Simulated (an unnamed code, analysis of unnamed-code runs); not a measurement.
# Cu_Li (+1) in a 64-atom cell of LiCl (Fm-3m)

How does the lattice of LiCl (Fm-3m) respond to Cu_Li at charge +1, and which states lie at the filling edge? The model is a cell of 64 host atoms with 1 Li taken out and 1 Cu put in.

Program: the unnamed code. Level of theory: plane-wave PAW DFT, LDA; relaxation and single points of a defect supercell at fixed charge in a uniform background. Results are calculated unless marked as measured.

## Step 1: Starting point

The cell holds 64 atoms: 31 Li, 32 Cl and 1 Cu. Its edges and angles: a = 9.929 Å, b = 9.929 Å, c = 9.929 Å, α = 90.0°, β = 90.0°, γ = 90.0°. It derives from LiCl (space group Fm-3m). Nearest the centre at fractional (0.500, 0.500, 0.500): Cu57 at 0.00 Å, Cl61 at 2.48 Å, Cl31 at 2.48 Å, Cl53 at 2.48 Å, Cl46 at 2.48 Å, Cl62 at 2.48 Å, Cl63 at 2.48 Å, Li12 at 3.51 Å. The cell carries charge +1.

Known beforehand: the electronic dielectric constant, 3.15, and the static one, 9.36, computed on the host (DFPT, PBEsol, on the LDA cell), and a cell off the functional's own equilibrium shifts the ionic part.

The cell's shortest repeat is 9.9 Å.

Spin is on, and the cell's moment is fixed at 1 μB.

## Step 2: Relaxing the atoms, LDA

Each atom starts 0.05 Å or so off its site in a random direction: a symmetric start keeps its symmetry, and would miss off-centre moves and Jahn–Teller distortions. Forces are taken at the zone centre alone. The cell holds 1 electron fewer than the neutral one, with a uniform background that keeps it neutral on the whole. The electron count is odd, so at least one spin is unpaired; this run locks the moment at 1 μB.

File qp1_M1.relax_smeared/input.yaml:

```yaml
crystal:
  lattice:
    - [9.92897872, 0.0, 0.0]
    - [0.0, 9.92897872, 0.0]
    - [0.0, 0.0, 9.92897872]
  atoms:
    - { symbol: Li, position: [0.0, 0.0, 0.0] }
    - { symbol: Li, position: [0.0, 0.25, 0.25] }
    - { symbol: Li, position: [0.25, 0.0, 0.25] }
    - { symbol: Li, position: [0.25, 0.25, 0.0] }
    - { symbol: Cl, position: [0.0, 0.0, 0.25] }
    - { symbol: Cl, position: [0.0, 0.25, 0.0] }
    - { symbol: Cl, position: [0.25, 0.0, 0.0] }
    - { symbol: Cl, position: [0.25, 0.25, 0.25] }
    - { symbol: Li, position: [0.0, 0.0, 0.5] }
    - { symbol: Li, position: [0.0, 0.25, 0.75] }
    - { symbol: Li, position: [0.25, 0.0, 0.75] }
    - { symbol: Li, position: [0.25, 0.25, 0.5] }
    - { symbol: Cl, position: [0.0, 0.0, 0.75] }
    - { symbol: Cl, position: [0.0, 0.25, 0.5] }
    - { symbol: Cl, position: [0.25, 0.0, 0.5] }
    - { symbol: Cl, position: [0.25, 0.25, 0.75] }
    - { symbol: Li, position: [0.0, 0.5, 0.0] }
    - { symbol: Li, position: [0.0, 0.75, 0.25] }
    - { symbol: Li, position: [0.25, 0.5, 0.25] }
    - { symbol: Li, position: [0.25, 0.75, 0.0] }
    - { symbol: Cl, position: [0.0, 0.5, 0.25] }
    - { symbol: Cl, position: [0.0, 0.75, 0.0] }
    - { symbol: Cl, position: [0.25, 0.5, 0.0] }
    - { symbol: Cl, position: [0.25, 0.75, 0.25] }
    - { symbol: Li, position: [0.0, 0.5, 0.5] }
    - { symbol: Li, position: [0.0, 0.75, 0.75] }
    - { symbol: Li, position: [0.25, 0.5, 0.75] }
    - { symbol: Li, position: [0.25, 0.75, 0.5] }
    - { symbol: Cl, position: [0.0, 0.5, 0.75] }
    - { symbol: Cl, position: [0.0, 0.75, 0.5] }
    - { symbol: Cl, position: [0.25, 0.5, 0.5] }
    - { symbol: Cl, position: [0.25, 0.75, 0.75] }
    - { symbol: Li, position: [0.5, 0.0, 0.0] }
    - { symbol: Li, position: [0.5, 0.25, 0.25] }
    - { symbol: Li, position: [0.75, 0.0, 0.25] }
    - { symbol: Li, position: [0.75, 0.25, 0.0] }
    - { symbol: Cl, position: [0.5, 0.0, 0.25] }
    - { symbol: Cl, position: [0.5, 0.25, 0.0] }
    - { symbol: Cl, position: [0.75, 0.0, 0.0] }
    - { symbol: Cl, position: [0.75, 0.25, 0.25] }
    - { symbol: Li, position: [0.5, 0.0, 0.5] }
    - { symbol: Li, position: [0.5, 0.25, 0.75] }
    - { symbol: Li, position: [0.75, 0.0, 0.75] }
    - { symbol: Li, position: [0.75, 0.25, 0.5] }
    - { symbol: Cl, position: [0.5, 0.0, 0.75] }
    - { symbol: Cl, position: [0.5, 0.25, 0.5] }
    - { symbol: Cl, position: [0.75, 0.0, 0.5] }
    - { symbol: Cl, position: [0.75, 0.25, 0.75] }
    - { symbol: Li, position: [0.5, 0.5, 0.0] }
    - { symbol: Li, position: [0.5, 0.75, 0.25] }
    - { symbol: Li, position: [0.75, 0.5, 0.25] }
    - { symbol: Li, position: [0.75, 0.75, 0.0] }
    - { symbol: Cl, position: [0.5, 0.5, 0.25] }
    - { symbol: Cl, position: [0.5, 0.75, 0.0] }
    - { symbol: Cl, position: [0.75, 0.5, 0.0] }
    - { symbol: Cl, position: [0.75, 0.75, 0.25] }
    - { symbol: Cu, position: [0.5, 0.5, 0.5], spin: 1.0 }
    - { symbol: Li, position: [0.5, 0.75, 0.75] }
    - { symbol: Li, position: [0.75, 0.5, 0.75] }
    - { symbol: Li, position: [0.75, 0.75, 0.5] }
    - { symbol: Cl, position: [0.5, 0.5, 0.75] }
    - { symbol: Cl, position: [0.5, 0.75, 0.5] }
    - { symbol: Cl, position: [0.75, 0.5, 0.5] }
    - { symbol: Cl, position: [0.75, 0.75, 0.75] }
  host:
    repeats: [2, 2, 2]
    atoms:
      - { symbol: Li, position: [0.0, 0.0, 0.0] }
      - { symbol: Li, position: [0.0, 0.5, 0.5] }
      # ... 6 more atoms of the perfect host
total_charge: 1
basis:
  ecutwfc: 420
  xc_grid: 2
hamiltonian:
  xc: lda
kpoints:
  mp_grid: { grid: [1, 1, 1] }
magnetization:
  spin_polarized: true
  initial_magnetization: 1
  spin_locking: { lock_magnetization: hard }
scf:
  occupations: { method: fermi_dirac, width: 0.01 }
  max_iter: 100
output:
  forces: true
  charged_corrections:
    epsilon: 3.15
    static_epsilon: 9.36
    defect_position: [0.5, 0.5, 0.5]
relax:
  f_tol: 0.01
  max_steps: 80
  random_displacement: { amplitude: 0.05, seed: 650 }
checkpoint:
  write: "../qp1_M1.relax_smeared.run"
  compress: false
  write_wavefunctions: true
  write_every: 100000
```

Command:

```console
$ dft run input.yaml --threads 4 --pin off --max-ram 7536MiB --backend cpu --events-out ev --progress --plain --runs-dir out
```

Numbers of over 12 decimals in the logs are rounded to 6 here.

The log of the run:

```text
[... repeated set-up lines and file paths are left out, and long positions are rounded to six places ...]
Engine: dft, aarch64-unknown-linux-gnu
Pseudopotentials: kind: paw
Pseudopotential: Li, paw, valence charge 3, recommended cutoff 420 eV (normal), Li.paw
Pseudopotential: Cl, paw, valence charge 7, recommended cutoff 420 eV (normal), Cl.paw
Pseudopotential: Cu, paw, valence charge 19, recommended cutoff 420 eV (normal), Cu.paw
Functional definition: SPW92
  exchange = slater_x
  correlation = pw_c
Crystal: 64 atoms, lattice volume = 978.845 Å³
Basis set: ecut = 420 eV, 19213 PW (Γ), exchange–correlation on 144×144×144 points (8 copies of the dense FFT grid, shifted against one another)
Bands: 232, of which v1, the nominal top of the filled ones, is band 168 counted from 1 (167 counted from 0)
Symmetry: 1 space group operations
k-points: 1
Non-local potential: Li, projectors of the file, l = 0: 3, l = 1: 2, l = 2: 1
Non-local potential: Cl, projectors of the file, l = 0: 2, l = 1: 2, l = 2: 2
Non-local potential: Cu, projectors of the file, l = 0: 3, l = 1: 2, l = 2: 3, l = 3: 1
PAW form: soft (Blöchl's): semilocal exchange-correlation on the pseudo side does not see the compensation charge
PAW frozen core: Cl, regenerated for the run's functional, and the local potential with it (the file was generated under x = pbe(κ = 0.804, μ = 0.219515), c = pbe(β = 0.066725))
PAW frozen core: Cu, regenerated for the run's functional, and the local potential with it (the file was generated under x = pbe(κ = 0.804, μ = 0.219515), c = pbe(β = 0.066725))
PAW one-centre angular grid: Li, 110 points (default); XC on 64 Gauss nodes
PAW one-centre angular grid: Cl, 110 points (default); XC on 64 Gauss nodes
PAW one-centre angular grid: Cu, 590 points (default); XC on 64 Gauss nodes
Initial density: superposition of atomic densities (chi_scale 0.1, normalization cell, long waves kept (reshape's long-wave potential 0.34 eV rms))
Starting moments: Σ|m| = 1 μB on 1 of 64 sites
Initial wavefunctions: pseudopotential atomic-orbital guess
Functional: x = slater, c = lda
SCF iter   1: F=—  HF=-46347.013191 eV  |F-HF|=—  |Δ(HF+E_count)|=         —  Δρ=4.69e-2 (↑2.00e-2 ↓4.69e-2)  dr2=3.47e1  dr2_m=2.10e0  M=1.000 μB ∫|m|=1.021 μB  β_m=0.30  ethr=3.10e-3  ⟨swp⟩=9.0  Hψ=2487  notcnv=0  defer=94
preconditioner: auto → Resta (q_TF=auto, 2.282 Å⁻¹)  ε∞=3.2  [insulator: Δε(μ)=3.749 eV  Ē_g=13.045 eV  σ=0.010 eV  W_gap=0.51  n_scr=202 (ndim 8)  ℏωp=19.3 eV  f_vac=0.000  D(μ)=62.12/eV (n_scr^D=618)  ε∞_Penn≈3.2]
spin=Collinear: Resta preconditioning applied to the charge; magnetization (m = ρ↑ − ρ↓) channel mixes plain (no charge-response kernel on spin).
SCF iter   2: F=—  HF=-46338.215874 eV  |F-HF|=—  |Δ(HF+E_count)|=    8.80e0  Δρ=2.25e-2 (↑9.98e-3 ↓2.25e-2)  dr2=8.14e0  dr2_m=9.97e-1  M=1.000 μB ∫|m|=1.028 μB  β_m=0.40  ethr=3.10e-3  ⟨swp⟩=3.0  Hψ=1084  notcnv=0  defer=116
SCF iter   3: F=—  HF=-46337.153323 eV  |F-HF|=—  |Δ(HF+E_count)|=    1.06e0  Δρ=1.86e-2 (↑6.36e-3 ↓1.86e-2)  dr2=4.84e0  dr2_m=4.92e-1  M=1.000 μB ∫|m|=1.060 μB  β_m=0.45  ethr=2.43e-3  ⟨swp⟩=2.0  Hψ=556  notcnv=0  defer=116
SCF iter   4: F=—  HF=-46336.787398 eV  |F-HF|=—  |Δ(HF+E_count)|=   3.66e-1  Δρ=8.84e-3 (↑3.64e-3 ↓8.84e-3)  dr2=9.68e-1  dr2_m=1.46e-1  M=1.000 μB ∫|m|=1.055 μB  β_m=0.53  ethr=1.44e-3  ⟨swp⟩=2.0  Hψ=882  notcnv=0  defer=116
SCF iter   5: F=—  HF=-46336.809930 eV  |F-HF|=—  |Δ(HF+E_count)|=   2.25e-2  Δρ=7.40e-3 (↑2.21e-3 ↓7.40e-3)  dr2=5.73e-1  dr2_m=1.09e-1  M=1.000 μB ∫|m|=1.066 μB  β_m=0.49  ethr=2.89e-4  ⟨swp⟩=2.5  Hψ=809  notcnv=0  defer=116
SCF iter   6: F=—  HF=-46336.818503 eV  |F-HF|=—  |Δ(HF+E_count)|=   8.57e-3  Δρ=1.04e-2 (↑1.99e-3 ↓1.04e-2)  dr2=9.44e-1  dr2_m=1.87e-1  M=1.000 μB ∫|m|=1.074 μB  β_m=0.47  ethr=1.71e-4  ⟨swp⟩=2.0  Hψ=694  notcnv=0  defer=116
SCF iter   7: F=—  HF=-46336.702195 eV  |F-HF|=—  |Δ(HF+E_count)|=   1.16e-1  Δρ=2.96e-3 (↑6.90e-4 ↓2.96e-3)  dr2=6.98e-2  dr2_m=1.75e-2  M=1.000 μB ∫|m|=1.056 μB  β_m=0.59  ethr=1.71e-4  ⟨swp⟩=2.0  Hψ=680  notcnv=0  defer=116
SCF iter   8: F=—  HF=-46336.715937 eV  |F-HF|=—  |Δ(HF+E_count)|=   1.37e-2  Δρ=5.74e-3 (↑2.82e-4 ↓5.74e-3)  dr2=2.16e-1  dr2_m=7.16e-2  M=1.000 μB ∫|m|=1.060 μB  β_m=0.42  ethr=2.08e-5  ⟨swp⟩=3.0  Hψ=703  notcnv=0  defer=116  recentre
SCF iter   9: F=—  HF=-46336.701816 eV  |F-HF|=—  |Δ(HF+E_count)|=   1.41e-2  Δρ=3.48e-3 (↑1.85e-4 ↓3.48e-3)  dr2=7.45e-2  dr2_m=2.62e-2  M=1.000 μB ∫|m|=1.054 μB  β_m=0.51  ethr=2.08e-5  ⟨swp⟩=2.0  Hψ=541  notcnv=0  defer=116
SCF iter  10: F=—  HF=-46336.698297 eV  |F-HF|=—  |Δ(HF+E_count)|=   3.52e-3  Δρ=1.89e-3 (↑1.35e-4 ↓1.89e-3)  dr2=3.04e-2  dr2_m=7.67e-3  M=1.000 μB ∫|m|=1.055 μB  β_m=0.61  ethr=2.08e-5  ⟨swp⟩=2.0  Hψ=452  notcnv=0  defer=116
SCF iter  11: F=—  HF=-46336.697285 eV  |F-HF|=—  |Δ(HF+E_count)|=   1.01e-3  Δρ=1.11e-3 (↑1.04e-4 ↓1.11e-3)  dr2=1.31e-2  dr2_m=2.49e-3  M=1.000 μB ∫|m|=1.054 μB  β_m=0.69  ethr=9.08e-6  ⟨swp⟩=2.0  Hψ=350  notcnv=0  defer=116
SCF iter  12: F=—  HF=-46336.696497 eV  |F-HF|=—  |Δ(HF+E_count)|=   7.89e-4  Δρ=3.48e-4 (↑5.52e-5 ↓3.48e-4)  dr2=1.81e-3  dr2_m=2.26e-4  M=1.000 μB ∫|m|=1.053 μB  β_m=0.59  ethr=3.91e-6  ⟨swp⟩=1.5  Hψ=349  notcnv=0  defer=116
SCF iter  13: F=—  HF=-46336.697315 eV  |F-HF|=—  |Δ(HF+E_count)|=   8.19e-4  Δρ=8.51e-5 (↑2.61e-5 ↓8.51e-5)  dr2=1.67e-4  dr2_m=1.54e-5  M=1.000 μB ∫|m|=1.053 μB  β_m=0.79  ethr=5.39e-7  ⟨swp⟩=2.0  Hψ=428  notcnv=0  defer=116
SCF iter  14: F=—  HF=-46336.697318 eV  |F-HF|=—  |Δ(HF+E_count)|=   2.62e-6  Δρ=1.46e-4 (↑3.23e-5 ↓1.46e-4)  dr2=2.23e-4  dr2_m=3.30e-5  M=1.000 μB ∫|m|=1.053 μB  β_m=0.79  ethr=4.97e-8  ⟨swp⟩=2.5  Hψ=611  notcnv=0  defer=116
SCF iter  15: F=—  HF=-46336.697295 eV  |F-HF|=—  |Δ(HF+E_count)|=   2.27e-5  Δρ=3.83e-5 (↑1.15e-5 ↓3.83e-5)  dr2=1.81e-5  dr2_m=1.79e-6  M=1.000 μB ∫|m|=1.054 μB  β_m=0.61  ethr=4.97e-8  ⟨swp⟩=2.0  Hψ=681  notcnv=0  defer=116
SCF iter  16: F=—  HF=-46336.697293 eV  |F-HF|=—  |Δ(HF+E_count)|=   1.66e-6  Δρ=5.52e-5 (↑1.96e-6 ↓5.52e-5)  dr2=1.77e-5  dr2_m=6.81e-6  M=1.000 μB ∫|m|=1.054 μB  β_m=0.37  ethr=5.41e-9  ⟨swp⟩=2.0  Hψ=681  notcnv=0  defer=116
SCF iter  17: F=—  HF=-46336.697292 eV  |F-HF|=—  |Δ(HF+E_count)|=   1.05e-6  Δρ=7.73e-6 (↑1.53e-6 ↓7.73e-6)  dr2=3.82e-7  dr2_m=1.28e-7  M=1.000 μB ∫|m|=1.054 μB  β_m=0.66  ethr=7.46e-10  ⟨swp⟩=2.0  Hψ=1131  notcnv=0
SCF iter  18: F=—  HF=-46336.697292 eV  |F-HF|=—  |Δ(HF+E_count)|=   3.66e-9  Δρ=6.49e-6 (↑6.53e-7 ↓6.49e-6)  dr2=2.63e-7  dr2_m=9.09e-8  M=1.000 μB ∫|m|=1.054 μB  β_m=0.66  ethr=1.14e-10  ⟨swp⟩=2.0  Hψ=808  notcnv=0
[...]
relax step   8: F+E_penalty+E_count = -46337.20170523 eV  Δ(F+E_penalty+E_count) = +1.116e-1 eV  max|allowed force component| = 4.671e-1 eV/Å  Δτ_max = 0.1952 Å  (7 SCF iters, dr2 threshold 6.57e-6 eV, rejected (line search))
relax step   9: F+E_penalty+E_count = -46337.24288275 eV  Δ(F+E_penalty+E_count) = +7.038e-2 eV  max|allowed force component| = 5.453e-1 eV/Å  Δτ_max = 0.0952 Å  (9 SCF iters, rejected (line search))
relax step  10: F+E_penalty+E_count = -46337.32597854 eV  Δ(F+E_penalty+E_count) = -1.271e-2 eV  max|allowed force component| = 5.054e-2 eV/Å  Δτ_max = 0.0476 Å  (9 SCF iters, accepted)
relax step  11: F+E_penalty+E_count = -46337.32567495 eV  Δ(F+E_penalty+E_count) = +3.036e-4 eV  max|allowed force component| = 3.943e-2 eV/Å  Δτ_max = 0.0470 Å  (8 SCF iters, dr2 threshold 9.93e-7 eV, rejected (line search))
relax step  12: F+E_penalty+E_count = -46337.32924923 eV  Δ(F+E_penalty+E_count) = -3.271e-3 eV  max|allowed force component| = 1.841e-2 eV/Å  Δτ_max = 0.0235 Å  (8 SCF iters, accepted)
relax step  13: F+E_penalty+E_count = -46337.32952514 eV  Δ(F+E_penalty+E_count) = -2.759e-4 eV  max|allowed force component| = 1.148e-2 eV/Å  Δτ_max = 0.0143 Å  (8 SCF iters, accepted)
SCF iter   1: F=—  HF=-46337.328798 eV  |F-HF|=—  |Δ(HF+E_count)|=         —  Δρ=3.56e-4 (↑5.64e-5 ↓3.56e-4)  dr2=7.04e-4  dr2_m=2.63e-4  M=1.000 μB ∫|m|=1.080 μB  β_m=0.30  ethr=2.72e-6  ⟨swp⟩=5.0  Hψ=969  notcnv=0  defer=116
SCF iter   2: F=—  HF=-46337.328697 eV  |F-HF|=—  |Δ(HF+E_count)|=   1.01e-4  Δρ=5.93e-5 (↑3.92e-5 ↓5.93e-5)  dr2=5.58e-5  dr2_m=3.67e-6  M=1.000 μB ∫|m|=1.080 μB  β_m=0.32  ethr=2.10e-7  ⟨swp⟩=1.5  Hψ=702  notcnv=0  defer=116
SCF iter   3: F=—  HF=-46337.329631 eV  |F-HF|=—  |Δ(HF+E_count)|=   9.33e-4  Δρ=3.67e-5 (↑2.61e-5 ↓3.67e-5)  dr2=2.36e-5  dr2_m=1.32e-6  M=1.000 μB ∫|m|=1.080 μB  β_m=0.57  ethr=1.67e-8  ⟨swp⟩=1.5  Hψ=418  notcnv=0  defer=116
SCF iter   4: F=—  HF=-46337.329630 eV  |F-HF|=—  |Δ(HF+E_count)|=   7.40e-7  Δρ=3.37e-5 (↑1.39e-5 ↓3.37e-5)  dr2=1.55e-5  dr2_m=1.01e-6  M=1.000 μB ∫|m|=1.080 μB  β_m=0.43  ethr=7.05e-9  ⟨swp⟩=2.0  Hψ=684  notcnv=0  defer=116
SCF iter   5: F=—  HF=-46337.329627 eV  |F-HF|=—  |Δ(HF+E_count)|=   2.85e-6  Δρ=4.84e-6 (↑3.87e-6 ↓4.84e-6)  dr2=6.88e-7  dr2_m=2.13e-8  M=1.000 μB ∫|m|=1.080 μB  β_m=0.58  ethr=4.63e-9  ⟨swp⟩=2.0  Hψ=684  notcnv=0  defer=116
SCF iter   6: F=-46337.329627 eV  HF=-46337.329627 eV  |F-HF|=7.09e-9  |Δ(HF+E_count)|=   1.24e-7  Δρ=1.12e-6 (↑8.42e-7 ↓1.12e-6)  dr2=3.01e-8  dr2_m=9.10e-10  M=1.000 μB ∫|m|=1.080 μB  ethr=2.99e-11  ⟨swp⟩=2.0  Hψ=1327  notcnv=0
SCF 14 converged in 6 iterations: F = -46337.329627 eV  dr2 = 3.01e-8
relax step  14: F+E_penalty+E_count = -46337.32962682 eV  Δ(F+E_penalty+E_count) = -1.017e-4 eV  max|allowed force component| = 8.441e-3 eV/Å  Δτ_max = 0.0063 Å  (6 SCF iters, accepted)
NSCF: frozen V_eff on 1 k-points
the band table was solved once a step of the walk had ended and its energy, with any forces and stress, was formed, with the checks that follow a solve (2219 applications of the Hamiltonian). They found nothing against the state; [...]
SCF converged after 6 iterations
Stability checked in part: among states of this total moment the steps that led to this state did not find it unstable. No probe was made; neither looks for a lower state of another moment (fixed_total_moment; see scf.lower_state_search)
Magnetization: 1.0000 μB (168.0000 up, 167.0000 down)
Absolute magnetization: 1.0689 μB (∫|ρ↑−ρ↓|, with the PAW one-centre terms)
Spin contamination: 0.0007 ħ² per cell (⟨S²⟩ above its minimum at these occupations)
Per-site moments (μB) at R_I (Å): [(3.1975896018088593e-6, 1.025788), (-3.5794146437310456e-6, 1.019421), (3.3369007941640532e-6, 1.015267), [... 61 left out ...]
Free energy (F): -46337.329627 eV
Harris-Foulkes:  -46337.329627 eV  (|F-HF|=7.09e-9)
Internal energy: -46337.329599 eV  (E = F + TS)
E sigma→0 (E₀):  -46337.329613 eV
Entropy (-TS):   -0.000028 eV (-0.000 meV/atom)
Fermi energy:    3.449737 (↑ 5.830982, ↓ 3.449737) eV
--- Per-component energies (eV) ---
  E_band       = -3533.362195
  E_kinetic    = 6169.011437
  E_local      = -17180.612592  (includes V_loc(G=0)·N_el)
  E_nonlocal   = 343.277414
  E_hartree    = 6175.114628
  E_xc         = -3828.377366
  E_vxc        = -4458.681146  (∫ρ·V_xc dr)
  E_paw        = -22180.181507  (= ΣΔE_a)
  E_vpaw       = -756.593526  (= ΣTr[D̂ρ^β])
  E_aug_tail   = 0.003842  (compensation charges beyond the density's cutoff)
  E_ewald      = -15842.110851
  E_core_change = 6.545396  (= ΣΔE_core)
  E_smearing   = -0.000028  (= −TS)
  E_closure    = -0.000000  (closes the sum)
  E_deformation_potential = 12.657539  (in the stress; not in F)
  Σ components = -46337.329627   (vs F -46337.329627, Δ=0.00e0)
--- Forces (eV/Å), atoms counted from 1 ---
  atom   1  Li     0.00009690     0.00015261    -0.00010005
  atom   2  Li     0.00005584     0.00003906     0.00024978
  [... 9 atoms left out ...]
  atom  12  Li     0.00037059    -0.00008178     0.00008791
  [... 6 atoms left out ...]
  atom  19  Li    -0.00035129     0.00055638     0.00042162
  [... 11 atoms left out ...]
  atom  31  Cl    -0.00041784    -0.00097646     0.00003414
  [... 2 atoms left out ...]
  atom  34  Li    -0.00010795    -0.00060138     0.00107747
  [... 11 atoms left out ...]
  atom  46  Cl     0.00015689    -0.00161591    -0.00052042
  [... 6 atoms left out ...]
  atom  53  Cl     0.00006658    -0.00127158    -0.00708706
  [... 3 atoms left out ...]
  atom  57  Cu     0.00018431    -0.00385511    -0.00026160
  [... 3 atoms left out ...]
  atom  61  Cl    -0.00001027    -0.00053344     0.00771779
  atom  62  Cl    -0.00004470     0.00844017     0.00025904
  atom  63  Cl     0.00052631    -0.00113504    -0.00007228
  [... 1 atom left out ...]
  max |Σ_I F_I| component: 2.57e-5 eV/Å
--- Charged-cell corrections in eV (Makov–Payne, q = +1.000 e, ε = 9.360) ---
  F (periodic)     = -46337.329627  (uncorrected; the corrections below are reported, never added to it)
  E_corr1          = +0.219809  (monopole, q²α_M/2εL)
  F Makov-Payne    = -46337.109817  (F + E_corr1; no measured alignment; for a localised charge, not one spread in a band: unchecked)
  no potential alignment in this run, which stands beside a crystal: run the host's input off dft write-host-input, and read the two finished runs by dft place-levels (neither reads a slab, a wire or a sheet, whose cell leaves a vacuum)
--- Band table (eV) ---
  k-point 0 ↑: bands = ["-108.1452", "-66.3171", "-66.3165", "-65.2255", [... 224 left out ...] "12.5600", "12.5602", "12.5918", "12.6005"]
  k-point 0 ↓: bands = ["-107.5153", "-65.5475", "-65.5471", "-64.9476", [... 224 left out ...] "12.5654", "12.5655", "12.5938", "12.6039"]
--- Relaxed structure (14 steps of the walk, 11 accepted, 0 SCFs on fresh bases) ---
  F+E_penalty+E_count = -46337.32962682 eV   max|allowed force component| = 8.441e-3 eV/Å
  atoms:
    - { symbol: Li, position: [-0.000335, -0.000631, 0.000613] }
    - { symbol: Li, position: [-0.000328, 0.248260, 0.249501] }
    [... 9 atoms left out ...]
    - { symbol: Li, position: [0.242075, 0.248644, 0.500610] }
    [... 6 atoms left out ...]
    - { symbol: Li, position: [0.242076, 0.499341, 0.249894] }
    [... 11 atoms left out ...]
    - { symbol: Cl, position: [0.241758, 0.499390, 0.500611] }
    [... 2 atoms left out ...]
    - { symbol: Li, position: [0.499677, 0.243918, 0.245153] }
    [... 11 atoms left out ...]
    - { symbol: Cl, position: [0.499666, 0.267437, 0.500624] }
    [... 6 atoms left out ...]
    - { symbol: Cl, position: [0.499669, 0.499390, 0.268769] }
    [... 3 atoms left out ...]
    - { symbol: Cu, position: [0.499656, 0.499352, 0.500611] }
    [... 3 atoms left out ...]
    - { symbol: Cl, position: [0.499670, 0.499373, 0.732445] }
    - { symbol: Cl, position: [0.499671, 0.731193, 0.500607] }
    - { symbol: Cl, position: [0.757577, 0.499392, 0.500613] }
    [... 1 atom left out ...]
```

It took 2.7 min on 4 threads of Arm Neoverse V1, shared host; peak memory 1.5 GiB.

[end of part 1 of 3]

[Logs are printed without paths, hosts, clocks, repeated set-up lines and the standing remarks that a program may print on its own settings, such as how far it seeks lower states.]

[Hosts, paths, dates, database ids (printed as entryN), source tags and the programs' standing remarks are cut or masked in the printed files.]

[A defect's name tells the site on which it was built; relaxed atoms can leave that site.]

[For some hosts the program warned that the k-mesh of the response run may be too coarse for force constants and the static dielectric constant; such warnings are not shown here.]
